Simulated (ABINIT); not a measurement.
# GaP (F-43m): G0W0 in ABINIT against the exchange cutoff, part 2 of 2

How does the gap of GaP (F-43m) converge in the exchange cutoff?

ABINIT 10.8.3; PBE and many-body steps on it, plane waves. Known limits of the many-body steps: not at the basis limit; exchange with frozen shells missing; no spin-orbit coupling; coarse k mesh.

So far. Step 2 (Screening, 4×4×4 mesh, 74 bands, screening to 163.3 eV): Local fields lower ε∞ by 8 %. On a Γ-centred mesh this coarse the value itself is usually too large, while a short band sum pulls it down.

## Step 5: 14.4 Ha

Level of this step: G0W0 on PBE, plane waves, norm-conserving pseudopotentials (ABINIT).

The self-energy is evaluated for the states that the input lists, and the levels follow from it, in one-shot runs by the linearised quasiparticle equation.

Contents of run.abi:

```
acell 3*1.0 Angstrom
rprim 
  0.000000000000 2.725250000000 2.725250000000
  2.725250000000 0.000000000000 2.725250000000
  2.725250000000 2.725250000000 0.000000000000
ntypat 2
znucl 31 15
natom 2
typat 1 2
xred 
  0.000000000000 0.000000000000 0.000000000000
  0.250000000000 0.250000000000 0.250000000000
pp_dirpath "pseudos"
pseudos "Ga.upf, P.upf"
ecut 36
ngkpt 4 4 4
nshiftk 1
shiftk 0 0 0
kptopt 1
chksymbreak 0
istwfk *1
occopt 1
irdwfk 1
optdriver 4
nband 74
gwcalctyp 0
ecutsigx 14.4
symsigma 1
nkptgw 2
kptgw 
  0.0000000000 0.0000000000 0.0000000000
  0.5000000000 0.5000000000 0.0000000000
bdgw 
  7 13
  8 11
ecuteps 6
irdscr 1
ppmodel 1
indata_prefix "in"
outdata_prefix "out"
tmpdata_prefix "tmp"
```

On the command line:

```console
$ OMP_NUM_THREADS=1 mpirun -n 8 abinit run.abi > log
```

What it wrote:

```text
.Version 10.8.3 of ABINIT. v10.8.2 released Aug 2026.

 Symmetries : space group F-4 3 m (#216); Bravais cF (face-center cubic)
[... echo of the input left out ...]
== DATASET  1 ==================================================================
-   mpi_nproc: 8, omp_nthreads: 1 (-1 if OMP is not activated)

--- !DatasetInfo
iteration_state: {dtset: 1, }
dimensions: {natom: 2, nkpt: 8, mband: 74, nsppol: 1, nspinor: 1, nspden: 1, mpw: 2832, }
cutoff_energies: {ecut:  36.0, pawecutdg:  -1.0, }
[...]
Band     E0 <VxcDFT>   SigX SigC(E0)      Z dSigC/dE  Sig(E)    E-E0       E
[...]
10   6.010  -9.355  -5.440  -3.784   0.807  -0.240  -9.249   0.106   6.116
       11   6.179 -10.511  -6.337  -3.876   0.799  -0.251 -10.273   0.238   6.417

== END DATASET(S) ==============================================================
================================================================================

 -outvars: echo values of variables after computation  --------
           etotal      0.0000000000E+00
            nband          74
             nkpt           8
          spgroup         216
 [... the other variables as echoed above ...]

 Calculation completed.
```

The job ended after 4 s (8 MPI ranks of Intel Xeon Platinum 8488C (Sapphire Rapids), shared host; peak memory 0.96 GiB).

This step gave:

- G0W0 gap on the points computed: 2.072 eV
- starting gap on the mesh: 1.653 eV
- k of the valence top: 0, 0, 0
- k of the conduction bottom: 0.5, 0.5, 0
- least direct G0W0 gap on the computed points: 2.281 eV

The gap on the mesh goes from 1.65 eV to 2.07 eV, a correction of +0.42 eV.

## Step 6: 25.2 Ha

Changes to run.abi since step 5:

```diff
@@ -26,3 +26,3 @@
 gwcalctyp 0
-ecutsigx 14.4
+ecutsigx 25.2
 symsigma 1
```

What it wrote:

```text
.Version 10.8.3 of ABINIT. v10.8.2 released Aug 2026.

 Symmetries : space group F-4 3 m (#216); Bravais cF (face-center cubic)
[... echo of the input left out ...]
== DATASET  1 ==================================================================
-   mpi_nproc: 8, omp_nthreads: 1 (-1 if OMP is not activated)

--- !DatasetInfo
iteration_state: {dtset: 1, }
dimensions: {natom: 2, nkpt: 8, mband: 74, nsppol: 1, nspinor: 1, nspden: 1, mpw: 2832, }
cutoff_energies: {ecut:  36.0, pawecutdg:  -1.0, }
[...]
Band     E0 <VxcDFT>   SigX SigC(E0)      Z dSigC/dE  Sig(E)    E-E0       E
[...]
10   6.010  -9.355  -5.486  -3.784   0.807  -0.240  -9.286   0.068   6.078
       11   6.179 -10.511  -6.376  -3.876   0.799  -0.251 -10.304   0.207   6.386

== END DATASET(S) ==============================================================
================================================================================

 -outvars: echo values of variables after computation  --------
           etotal      0.0000000000E+00
            nband          74
             nkpt           8
          spgroup         216
 [... the other variables as echoed above ...]

 Calculation completed.
```

Run time: 4 s. Hardware: 8 MPI ranks; peak memory 0.97 GiB; 30 s of CPU time.

Numbers from this step:

* G0W0 gap on the points computed: 2.08 eV
* starting gap on the mesh: 1.653 eV
* k of the valence top: 0, 0, 0
* k of the conduction bottom: 0.5, 0.5, 0
* least direct G0W0 gap on the computed points: 2.325 eV

Against the run before, the gap moves by +0.008 eV.

## Step 7: 36 Ha

Changes to run.abi since step 6:

```diff
@@ -26,3 +26,3 @@
 gwcalctyp 0
-ecutsigx 25.2
+ecutsigx 36
 symsigma 1
```

What it wrote:

```text
.Version 10.8.3 of ABINIT. v10.8.2 released Aug 2026.

 Symmetries : space group F-4 3 m (#216); Bravais cF (face-center cubic)
[... echo of the input left out ...]
== DATASET  1 ==================================================================
-   mpi_nproc: 8, omp_nthreads: 1 (-1 if OMP is not activated)

--- !DatasetInfo
iteration_state: {dtset: 1, }
dimensions: {natom: 2, nkpt: 8, mband: 74, nsppol: 1, nspinor: 1, nspden: 1, mpw: 2832, }
cutoff_energies: {ecut:  36.0, pawecutdg:  -1.0, }
[...]
Band     E0 <VxcDFT>   SigX SigC(E0)      Z dSigC/dE  Sig(E)    E-E0       E
[...]
10   6.010  -9.355  -5.501  -3.784   0.807  -0.240  -9.298   0.057   6.066
       11   6.179 -10.511  -6.390  -3.876   0.799  -0.251 -10.315   0.196   6.375

== END DATASET(S) ==============================================================
================================================================================

 -outvars: echo values of variables after computation  --------
           etotal      0.0000000000E+00
            nband          74
             nkpt           8
          spgroup         216
 [... the other variables as echoed above ...]

 Calculation completed.
```

Wall time 4 s (8 MPI ranks); peak memory 1.1 GiB; 31 s of CPU time.

This step gave:

```yaml
g0w0_gap_on_the_points_computed: 2.082 eV
starting_gap_on_the_mesh: 1.653 eV
k_of_the_valence_top: 0, 0, 0
k_of_the_conduction_bottom: 0.5, 0.5, 0
least_direct_g0w0_gap_on_the_computed_points: 2.338 eV
```

Against the run before, the gap moves by +0.002 eV.

## Step 8: Side by side

Times are wall times on 8 MPI ranks of Intel Xeon Platinum 8488C (Sapphire Rapids), shared host, good to a factor of about two. A run's time includes the screening step that it read.

```csv
run,mesh,bands,screening cutoff (eV),DFT gap (eV),gap on the mesh (eV),direct (eV),ε∞ used,time
3.6 Ha,4×4×4,74,163.3,1.653,1.974,2.589,18.05,10 s
7.2 Ha,4×4×4,74,163.3,1.653,2.065,2.305,18.05,12 s
14.4 Ha,4×4×4,74,163.3,1.653,2.072,2.281,18.05,12 s
25.2 Ha,4×4×4,74,163.3,1.653,2.080,2.325,18.05,12 s
36 Ha,4×4×4,74,163.3,1.653,2.082,2.338,18.05,12 s
```

## Step 9: Outcome

- 3.6 Ha: 1.974 eV
- 7.2 Ha: 2.065 eV
- 14.4 Ha: 2.072 eV
- 25.2 Ha: 2.080 eV
- 36 Ha: 2.082 eV
- known limits: not at the basis limit; exchange with frozen shells missing; no spin-orbit coupling; coarse k mesh

**Reading.** The setting moved: exchange cutoff. From 3.6 Ha to 36 Ha the gap moves by +0.11 eV. It holds to 0.03 eV from 7.2 Ha on. Bands and screening cutoff are coupled, so a series along one setting does not show full convergence. Below the screening cutoff the correlation part is cut too. Bands and cutoff are finite, so the gap is not at the basis limit. The miss can reach some tenths of an eV and take either sign; the mesh is an error of its own. In the G0W0 runs levels were corrected at 2 k points alone, so a gap called «on the mesh» is the least over those, and an edge elsewhere would be missed. The 4×4×4 mesh is coarse for this cell, which bears on the long-range parts of exchange and screening. The norm-conserving file of at least one element keeps a d shell over frozen s and p shells of the same row. Exchange with those shells is missing from the self-energy, an error of 0.3 to 0.9 eV in cases checked, whose sign depends on which edge lies on those atoms. The many-body steps are scalar-relativistic: spin-orbit coupling is not in them.

[Paths, hosts, dates, memory and timing lines, banners, echoed tables and standing remarks are left out of the program output.]

[Logs are printed without paths, hosts, clocks, repeated set-up lines and the standing remarks that a program may print on its own settings, such as how far it seeks lower states.]

[Runs of the session that timed out or met a known fault of the program may be left out.]

[Hosts, paths, dates, database ids (printed as entryN), source tags and the programs' standing remarks are cut or masked in the printed files.]

[G0W0 gaps are taken among the corrected bands and points alone; a level outside them can change the order at an edge.]

[Where the unnamed code stands beside ABINIT at settings called matched, ABINIT's density can come from a denser mesh and the files from another edition; pairs whose starting gaps differed by over 0.03 eV were left out, so agreement reads better than it is.]
